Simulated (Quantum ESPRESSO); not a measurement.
# CaF2 (Fluorite): zone-centre phonons, part 4 of 5

Aim: the zone-centre modes of CaF2 (Fluorite).

Quantum ESPRESSO 7.5; DFT PBE, scalar-relativistic, plane waves, GBRV ultrasoft pseudopotentials.

So far. Step 6 (Zone-centre analysis): The rule moves no optical mode by more than 0.1 cm⁻¹. Step 9 (The LO-TO splitting (1 0 0)): The field moves one mode, from 229 to 449 cm⁻¹; the others stay.

**11. Zone-centre response, volume × 0.94**

It starts from a fresh copy of the ground state of step 10.

Input file ph.in:

```
phonons
&INPUTPH
  prefix = 'x'
  outdir = './tmp'
  fildyn = 's.dyn'
  tr2_ph = 1.0d-18
  epsil  = .true.
/
0.000000000000 0.000000000000 0.000000000000
```

Run with:

```bash
OMP_NUM_THREADS=1 mpirun -n 4 ph.x -nk 4 -in ph.in > ph.out
```

What it wrote:

```text
[banners, grids, parts of the stress and lines that vanish by symmetry left out]
[banner, memory and clock lines left out]
Program PHONON v.7.5

     ./tmp/x.save/

     IMPORTANT: XC functional enforced from input :
     Exchange-correlation= PBE
                           (   1   4   3   4   0   0   0)
     Any further DFT definition will be discarded
     Please, verify this is what you really want

     G-vector sticks info

     Check: negative core charge=   -0.000002
     Reading collected, re-writing distributed wavefunctions in ./tmp/

     Number and degeneracy of irreps per q-point
       N         xq(1)         xq(2)         xq(3)   N irreps
       1   0.000000000   0.000000000   0.000000000       3
        3   3   3

     Calculation of q =    0.0000000   0.0000000   0.0000000

     phonons

     bravais-lattice index     =            0
     lattice parameter (alat)  =       7.2116  a.u.
     unit-cell volume          =     265.1992 (a.u.)^3
     number of atoms/cell      =            3
     number of atomic types    =            2
     kinetic-energy cut-off    =      55.0000  Ry
     charge density cut-off    =     440.0000  Ry
     convergence threshold     =      1.0E-18
     beta                      =       0.7000
     number of iterations used =            4
     Exchange-correlation= PBE
                           (   1   4   3   4   0   0   0)

     celldm(1)=    7.21156  celldm(2)=    0.00000  celldm(3)=    0.00000
     celldm(4)=    0.00000  celldm(5)=    0.00000  celldm(6)=    0.00000

     crystal axes: (cart. coord. in units of alat)
               a(1) = ( -0.7071  0.0000  0.7071 )
               a(2) = (  0.0000  0.7071  0.7071 )
               a(3) = ( -0.7071  0.7071  0.0000 )

     reciprocal axes: (cart. coord. in units 2 pi/alat)
               b(1) = ( -0.7071 -0.7071  0.7071 )
               b(2) = (  0.7071  0.7071  0.7071 )
               b(3) = ( -0.7071  0.7071 -0.7071 )

     Atoms inside the unit cell:

     Cartesian axes

     site n.  atom      mass           positions (alat units)
        1  Ca     40.0780   tau(    1) = (    0.00000    0.00000    0.00000  )
        2  F      18.9984   tau(    2) = (   -1.06066    1.06066    1.06066  )
        3  F      18.9984   tau(    3) = (   -0.35355    0.35355    0.35355  )

     Computing dynamical matrix for
                    q = (   0.0000000   0.0000000   0.0000000 )

     49 Sym.Ops. (with q -> -q+G )

     G cutoff =  579.6304  (  41151 G-vectors)     FFT grid: ( 50, 50, 50)
     G cutoff =  289.8152  (  14553 G-vectors)  smooth grid: ( 36, 36, 36)
     number of k points=    29
                       cart. coord. in units 2pi/alat
        k(    1) = (   0.0000000   0.0000000   0.0000000), wk =   0.0039062
        k(    2) = (  -0.0883883   0.0883883  -0.0883883), wk =   0.0312500
        k(    3) = (  -0.1767767   0.1767767  -0.1767767), wk =   0.0312500
        [... further k-points left out ...]

     PseudoPot. # 1 for Ca read from file:
     ./pseudo/Ca.upf
     Pseudo is Ultrasoft + core correction, Zval = 10.0
     Using radial grid of  845 points,  6 beta functions with:
                l(1) =   0
                l(2) =   0
                l(3) =   1
                l(4) =   1
                l(5) =   2
                l(6) =   2
     Q(r) pseudized with  8 coefficients,  rinner =    1.500   1.500   1.500
                                                       1.500   1.500

     PseudoPot. # 2 for F  read from file:
     ./pseudo/F.upf
     Pseudo is Ultrasoft, Zval =  7.0
     Using radial grid of  799 points,  4 beta functions with:
                l(1) =   0
                l(2) =   0
                l(3) =   1
                l(4) =   1
     Q(r) pseudized with  8 coefficients,  rinner =    0.950   0.950   0.950

     Mode symmetry, O_h (m-3m)  point group:

     Electric field:
     Dielectric constant
     Born effective charges as d Force / d E

     Atomic displacements:
     There are    3 irreducible representations

     Representation     1      3 modes -  To be done

     Representation     2      3 modes -  To be done

     Representation     3      3 modes -  To be done

     Alpha used in Ewald sum =   2.8000

     Electric Fields Calculation

      iter #   1   av.it.:   5.2
      thresh= 1.000E-02 alpha_mix =  0.700 |ddv_scf|^2 =  1.566E-08

      iter #   2   av.it.:  10.5
      thresh= 1.251E-05 alpha_mix =  0.700 |ddv_scf|^2 =  1.809E-09

      iter #   3   av.it.:  10.3
      thresh= 4.254E-06 alpha_mix =  0.700 |ddv_scf|^2 =  1.545E-10

      iter #   4   av.it.:   9.7
      thresh= 1.243E-06 alpha_mix =  0.700 |ddv_scf|^2 =  1.783E-12

      iter #   5   av.it.:   9.6
      thresh= 1.335E-07 alpha_mix =  0.700 |ddv_scf|^2 =  1.648E-14

      iter #   6   av.it.:  10.4
      thresh= 1.284E-08 alpha_mix =  0.700 |ddv_scf|^2 =  1.374E-16

      iter #   7   av.it.:   9.8
      thresh= 1.172E-09 alpha_mix =  0.700 |ddv_scf|^2 =  6.647E-18

      iter #   8   av.it.:  10.4
      thresh= 2.578E-10 alpha_mix =  0.700 |ddv_scf|^2 =  2.024E-20

     End of electric fields calculation

          Dielectric constant in cartesian axis

          (       2.294825231       0.000000000       0.000000000 )
          (       0.000000000       2.294825231      -0.000000000 )
          (       0.000000000      -0.000000000       2.294825231 )

          Effective charges (d Force / dE) in cartesian axis without acoustic sum rule applied (asr)

           atom    1  Ca    Mean Z*:        2.37410
      Ex  (        2.37410       -0.00000       -0.00000 )
      Ey  (       -0.00000        2.37410       -0.00000 )
      Ez  (       -0.00000       -0.00000        2.37410 )
           atom    2  F     Mean Z*:       -1.18529
      Ex  (       -1.18529        0.00000       -0.00000 )
      Ey  (        0.00000       -1.18529       -0.00000 )
      Ez  (       -0.00000       -0.00000       -1.18529 )
           atom    3  F     Mean Z*:       -1.18529
      Ex  (       -1.18529       -0.00000        0.00000 )
      Ey  (        0.00000       -1.18529        0.00000 )
      Ez  (       -0.00000        0.00000       -1.18529 )

          Effective charges Sum: Mean:        0.00352
              0.00352        0.00000       -0.00000
              0.00000        0.00352       -0.00000
             -0.00000       -0.00000        0.00352

          Effective charges (d Force / dE) in cartesian axis with asr applied:
           atom    1  Ca    Mean Z*:        2.37293
      E*x (        2.37293       -0.00000       -0.00000 )
      E*y (       -0.00000        2.37293       -0.00000 )
      E*z (       -0.00000       -0.00000        2.37293 )
           atom    2  F     Mean Z*:       -1.18647
      E*x (       -1.18647        0.00000       -0.00000 )
      E*y (        0.00000       -1.18647       -0.00000 )
      E*z (        0.00000       -0.00000       -1.18647 )
           atom    3  F     Mean Z*:       -1.18647
      E*x (       -1.18647       -0.00000        0.00000 )
      E*y (        0.00000       -1.18647        0.00000 )
      E*z (        0.00000        0.00000       -1.18647 )

     Representation #   1 modes #   1   2   3

     Self-consistent Calculation

      iter #   1   av.it.:   5.8
      thresh= 1.000E-02 alpha_mix =  0.700 |ddv_scf|^2 =  5.852E-07

      iter #   2   av.it.:  10.1
      thresh= 7.650E-05 alpha_mix =  0.700 |ddv_scf|^2 =  3.954E-10

      iter #   3   av.it.:  10.6
      thresh= 1.988E-06 alpha_mix =  0.700 |ddv_scf|^2 =  1.816E-11

      iter #   4   av.it.:  10.4
      thresh= 4.262E-07 alpha_mix =  0.700 |ddv_scf|^2 =  4.007E-13

      iter #   5   av.it.:   9.8
      thresh= 6.330E-08 alpha_mix =  0.700 |ddv_scf|^2 =  1.376E-15

      iter #   6   av.it.:   9.8
      thresh= 3.710E-09 alpha_mix =  0.700 |ddv_scf|^2 =  4.367E-18

[...]
End of self-consistent calculation

     Convergence has been achieved

     Representation #   2 modes #   4   5   6

     Self-consistent Calculation

[...]
End of self-consistent calculation

     Convergence has been achieved

     Representation #   3 modes #   7   8   9

     Self-consistent Calculation

[...]
iter #   2   av.it.:  10.8
      thresh= 7.658E-05 alpha_mix =  0.700 |ddv_scf|^2 =  5.764E-08

      iter #   3   av.it.:  10.7
      thresh= 2.401E-05 alpha_mix =  0.700 |ddv_scf|^2 =  4.248E-10

      iter #   4   av.it.:  10.2
      thresh= 2.061E-06 alpha_mix =  0.700 |ddv_scf|^2 =  1.424E-12

      iter #   5   av.it.:  10.0
      thresh= 1.193E-07 alpha_mix =  0.700 |ddv_scf|^2 =  1.036E-14

      iter #   6   av.it.:   9.9
      thresh= 1.018E-08 alpha_mix =  0.700 |ddv_scf|^2 =  3.424E-16

      iter #   7   av.it.:  10.4
      thresh= 1.850E-09 alpha_mix =  0.700 |ddv_scf|^2 =  2.435E-18

      iter #   8   av.it.:  10.0
      thresh= 1.560E-10 alpha_mix =  0.700 |ddv_scf|^2 =  4.383E-20

     End of self-consistent calculation

     Convergence has been achieved

     Number of q in the star =    1
     List of q in the star:
          1   0.000000000   0.000000000   0.000000000

          Dielectric constant in cartesian axis

          (       2.294825231       0.000000000       0.000000000 )
          (       0.000000000       2.294825231      -0.000000000 )
          (       0.000000000      -0.000000000       2.294825231 )

          Effective charges (d Force / dE) in cartesian axis without acoustic sum rule applied (asr)

           atom    1  Ca    Mean Z*:        2.37410
      Ex  (        2.37410       -0.00000       -0.00000 )
      Ey  (       -0.00000        2.37410       -0.00000 )
      Ez  (       -0.00000       -0.00000        2.37410 )
           atom    2  F     Mean Z*:       -1.18529
      Ex  (       -1.18529        0.00000       -0.00000 )
      Ey  (        0.00000       -1.18529       -0.00000 )
      Ez  (       -0.00000       -0.00000       -1.18529 )
           atom    3  F     Mean Z*:       -1.18529
      Ex  (       -1.18529       -0.00000        0.00000 )
      Ey  (        0.00000       -1.18529        0.00000 )
      Ez  (       -0.00000        0.00000       -1.18529 )

          Effective charges Sum: Mean:        0.00352
              0.00352        0.00000       -0.00000
              0.00000        0.00352       -0.00000
             -0.00000       -0.00000        0.00352

          Effective charges (d Force / dE) in cartesian axis with asr applied:
           atom    1  Ca    Mean Z*:        2.37293
      E*x (        2.37293       -0.00000       -0.00000 )
      E*y (       -0.00000        2.37293       -0.00000 )
      E*z (       -0.00000       -0.00000        2.37293 )
           atom    2  F     Mean Z*:       -1.18647
      E*x (       -1.18647        0.00000       -0.00000 )
      E*y (        0.00000       -1.18647       -0.00000 )
      E*z (        0.00000       -0.00000       -1.18647 )
           atom    3  F     Mean Z*:       -1.18647
      E*x (       -1.18647       -0.00000        0.00000 )
      E*y (        0.00000       -1.18647        0.00000 )
      E*z (        0.00000        0.00000       -1.18647 )

     Diagonalizing the dynamical matrix

     q = (    0.000000000   0.000000000   0.000000000 )

 **************************************************************************
     freq (    1) =       0.172243 [THz] =       5.745420 [cm-1]
     freq (    2) =       0.172243 [THz] =       5.745420 [cm-1]
     freq (    3) =       0.172243 [THz] =       5.745420 [cm-1]
     freq (    4) =       8.093530 [THz] =     269.971112 [cm-1]
     freq (    5) =       8.093530 [THz] =     269.971112 [cm-1]
     freq (    6) =       8.093530 [THz] =     269.971112 [cm-1]
     freq (    7) =      10.093474 [THz] =     336.682059 [cm-1]
     freq (    8) =      10.093474 [THz] =     336.682059 [cm-1]
     freq (    9) =      10.093474 [THz] =     336.682059 [cm-1]
 **************************************************************************

     Mode symmetry, O_h (m-3m)  point group:

     freq (   1-   3) =          5.7  [cm-1]   --> T_1u G_15  G_4- I
     freq (   4-   6) =        270.0  [cm-1]   --> T_1u G_15  G_4- I
     freq (   7-   9) =        336.7  [cm-1]   --> T_2g G_25' G_5+ R
```

Run time: 2 min. Hardware: 4 MPI ranks of Arm Neoverse V2, shared host.

Numbers from this step:

* miss of the charge sum rule: 0.003520 e
* largest acoustic frequency at the zone centre before the sum rule: 5.75 cm⁻¹
* highest optical zone-centre mode (no LO-TO term): 336.7 cm⁻¹
* lowest optical zone-centre mode: 270.0 cm⁻¹
* mean high-frequency dielectric constant: 2.295
* largest Born charge in size (third of the trace): 2.374 e

Born charge (rows field, columns displacement), before the sum rule (e), principal values of the symmetric part by kind of site:

| atom | atoms with these values | low | middle | high | mean |
| --- | --- | --- | --- | --- | --- |
| Ca1 | 1 | 2.37 | 2.37 | 2.37 | 2.37 |
| F2 | 2 | -1.19 | -1.19 | -1.19 | -1.19 |

In full for F2:

```
-1.19  0.00  0.00
 0.00 -1.19  0.00
 0.00  0.00 -1.19
```

High-frequency dielectric tensor:

```
2.29 0.00 0.00
0.00 2.29 0.00
0.00 0.00 2.29
```

The highest optical mode without the LO-TO term lies at 336.7 cm⁻¹, and the lowest at 270.0 cm⁻¹.

**12. Self-consistent run for the response, volume × 0.97**

Input file scf.in:

```
&CONTROL
  calculation = 'scf'
  prefix      = 'x'
  outdir      = './tmp'
  pseudo_dir  = './pseudo'
  tprnfor     = .true.
  tstress     = .true.
/
&SYSTEM
  ibrav       = 0
  nat         = 3
  ntyp        = 2
  ecutwfc     = 55.0
  ecutrho     = 440.0
  occupations = 'fixed'
  nbnd        = 14
/
&ELECTRONS
  conv_thr         = 1.0d-12
  mixing_beta      = 0.7
  electron_maxstep = 100
/
ATOMIC_SPECIES
 Ca     40.0780  Ca.upf
 F      18.9984  F.upf
CELL_PARAMETERS angstrom
    -2.726862185    0.000000000    2.726862185
     0.000000000    2.726862185    2.726862185
    -2.726862185    2.726862185    0.000000000
ATOMIC_POSITIONS crystal
 Ca     0.000000000   0.000000000   0.000000000
 F      0.750000000   0.750000000   0.750000000
 F      0.250000000   0.250000000   0.250000000
K_POINTS automatic
 8 8 8 0 0 0
```

Run with:

```bash
OMP_NUM_THREADS=1 mpirun -n 4 pw.x -nk 4 -in scf.in > scf.out
```

What it wrote:

```text
[banners, grids, parts of the stress and lines that vanish by symmetry left out]
[banner, memory and clock lines left out]
Program PWSCF v.7.5

[...]
kinetic-energy cutoff     =      55.0000  Ry
     charge density cutoff     =     440.0000  Ry
     scf convergence threshold =      1.0E-12
[...]
Exchange-correlation=  SLA  PW   PBX  PBC
                           (   1   4   3   4   0   0   0)
[...]
48 Sym. Ops., with inversion, found
[...]
number of k points=    29
[...]
End of self-consistent calculation
[...]
highest occupied, lowest unoccupied level (ev):     3.4145   10.7320
!    total energy              =    -172.70922840 Ry
[...]
convergence has been achieved in  12 iterations
[...]
atom    1 type  1   force =    -0.00000000   -0.00000000    0.00000000
     atom    2 type  2   force =    -0.00000000   -0.00000000    0.00000000
     atom    3 type  2   force =     0.00000000    0.00000000   -0.00000000
     Total force =     0.000000     Total SCF correction =     0.000000
[...]
total   stress  (Ry/bohr**3)                   (kbar)     P=       25.28
[...]
XML data file, charge density, pseudopotentials, collected wavefunctions
```

Elapsed: 6.5 s, on 4 MPI ranks.

Read from the output:

```yaml
volume_per_atom: 13.52 Å³
pressure: 2.528 GPa
gap_on_the_k_mesh: 7.317 eV
```

**13. Linear response at Γ, volume × 0.97**

It starts from a fresh copy of the ground state of step 12.

ph.in is that of step 11.

Run with:

```bash
OMP_NUM_THREADS=1 mpirun -n 4 ph.x -nk 4 -in ph.in > ph.out
```

What it wrote:

```text
[banners, grids, parts of the stress and lines that vanish by symmetry left out]
[banner, memory and clock lines left out]
Program PHONON v.7.5

[...]
Exchange-correlation= PBE
                           (   1   4   3   4   0   0   0)
[...]
kinetic-energy cut-off    =      55.0000  Ry
     charge density cut-off    =     440.0000  Ry
     convergence threshold     =      1.0E-18
[...]
Exchange-correlation= PBE
                           (   1   4   3   4   0   0   0)
[...]
q = (   0.0000000   0.0000000   0.0000000 )
     49 Sym.Ops. (with q -> -q+G )
     G cutoff =  591.8982  (  42615 G-vectors)     FFT grid: ( 50, 50, 50)
     G cutoff =  295.9491  (  15065 G-vectors)  smooth grid: ( 36, 36, 36)
     number of k points=    29
[...]
Mode symmetry, O_h (m-3m)  point group:
[...]
Dielectric constant
[...]
End of electric fields calculation
          Dielectric constant in cartesian axis
[...]
Effective charges Sum: Mean:        0.00348
[...]
Effective charges (d Force / dE) in cartesian axis with asr applied:
           atom    1  Ca    Mean Z*:        2.36621
[...]
atom    2  F     Mean Z*:       -1.18310
[...]
atom    3  F     Mean Z*:       -1.18310
[...]
q = (    0.000000000   0.000000000   0.000000000 )
[...]
freq (    1) =       0.136710 [THz] =       4.560160 [cm-1]
     freq (    2) =       0.136710 [THz] =       4.560160 [cm-1]
     freq (    3) =       0.136710 [THz] =       4.560160 [cm-1]
     freq (    4) =       7.466720 [THz] =     249.062974 [cm-1]
     freq (    5) =       7.466720 [THz] =     249.062974 [cm-1]
     freq (    6) =       7.466720 [THz] =     249.062974 [cm-1]
     freq (    7) =       9.617592 [THz] =     320.808325 [cm-1]
     freq (    8) =       9.617592 [THz] =     320.808325 [cm-1]
     freq (    9) =       9.617592 [THz] =     320.808325 [cm-1]
[...]
Mode symmetry, O_h (m-3m)  point group:
     freq (   1-   3) =          4.6  [cm-1]   --> T_1u G_15  G_4- I
     freq (   4-   6) =        249.1  [cm-1]   --> T_1u G_15  G_4- I
     freq (   7-   9) =        320.8  [cm-1]   --> T_2g G_25' G_5+ R
```

Run time: 2.1 min. Hardware: 4 MPI ranks.

This step gave:

```
miss of the charge sum rule                                       : 0.003480 e
largest acoustic frequency at the zone centre before the sum rule : 4.56 cm⁻¹
highest optical zone-centre mode (no LO-TO term)                  : 320.8 cm⁻¹
lowest optical zone-centre mode                                   : 249.1 cm⁻¹
mean high-frequency dielectric constant                           : 2.275
largest Born charge in size (third of the trace)                  : 2.367 e
```

Born charge (rows field, columns displacement), before the sum rule (e), principal values of the symmetric part by kind of site:

| atom | atoms with these values | low | middle | high | mean |
| --- | --- | --- | --- | --- | --- |
| Ca1 | 1 | 2.37 | 2.37 | 2.37 | 2.37 |
| F2 | 2 | -1.18 | -1.18 | -1.18 | -1.18 |

In full for F2:

```
-1.18  0.00  0.00
 0.00 -1.18  0.00
 0.00  0.00 -1.18
```

The highest optical mode without the LO-TO term lies at 320.8 cm⁻¹, -15.9 from the run before, and the lowest at 249.1 cm⁻¹.

**14. Ground state, volume × 1.03**

scf.in: that of step 12 with these lines changed.

```diff
@@ -26,5 +26,5 @@
 CELL_PARAMETERS angstrom
-    -2.726862185    0.000000000    2.726862185
-     0.000000000    2.726862185    2.726862185
-    -2.726862185    2.726862185    0.000000000
+    -2.781965156    0.000000000    2.781965156
+     0.000000000    2.781965156    2.781965156
+    -2.781965156    2.781965156    0.000000000
 ATOMIC_POSITIONS crystal
```

Run with:

```bash
OMP_NUM_THREADS=1 mpirun -n 4 pw.x -nk 4 -in scf.in > scf.out
```

What it wrote:

```text
[banners, grids, parts of the stress and lines that vanish by symmetry left out]
[banner, memory and clock lines left out]
Program PWSCF v.7.5

[...]
kinetic-energy cutoff     =      55.0000  Ry
     charge density cutoff     =     440.0000  Ry
     scf convergence threshold =      1.0E-12
[...]
Exchange-correlation=  SLA  PW   PBX  PBC
                           (   1   4   3   4   0   0   0)
[...]
48 Sym. Ops., with inversion, found
[...]
number of k points=    29
[...]
End of self-consistent calculation
[...]
highest occupied, lowest unoccupied level (ev):     2.8498    9.8168
!    total energy              =    -172.70931892 Ry
[...]
convergence has been achieved in  13 iterations
[...]
atom    1 type  1   force =    -0.00000000   -0.00000000   -0.00000000
     atom    2 type  2   force =    -0.00000000    0.00000000   -0.00000000
     atom    3 type  2   force =     0.00000000   -0.00000000    0.00000000
     Total force =     0.000000     Total SCF correction =     0.000000
[...]
total   stress  (Ry/bohr**3)                   (kbar)     P=      -21.57
[...]
XML data file, charge density, pseudopotentials, collected wavefunctions
```

Wall time 7.3 s (4 MPI ranks).

Numbers from this step:

```yaml
volume_per_atom: 14.35 Å³
pressure: -2.157 GPa
gap_on_the_k_mesh: 6.967 eV
```

(Part 4 of 5 ends here.)

[Host names and launcher messages were left out of these logs when they were recorded.]

[Logs are printed without paths, hosts, clocks, repeated set-up lines and the standing remarks that a program may print on its own settings, such as how far it seeks lower states.]

[Hosts, paths, dates, database ids (printed as entryN), source tags and the programs' standing remarks are cut or masked in the printed files.]
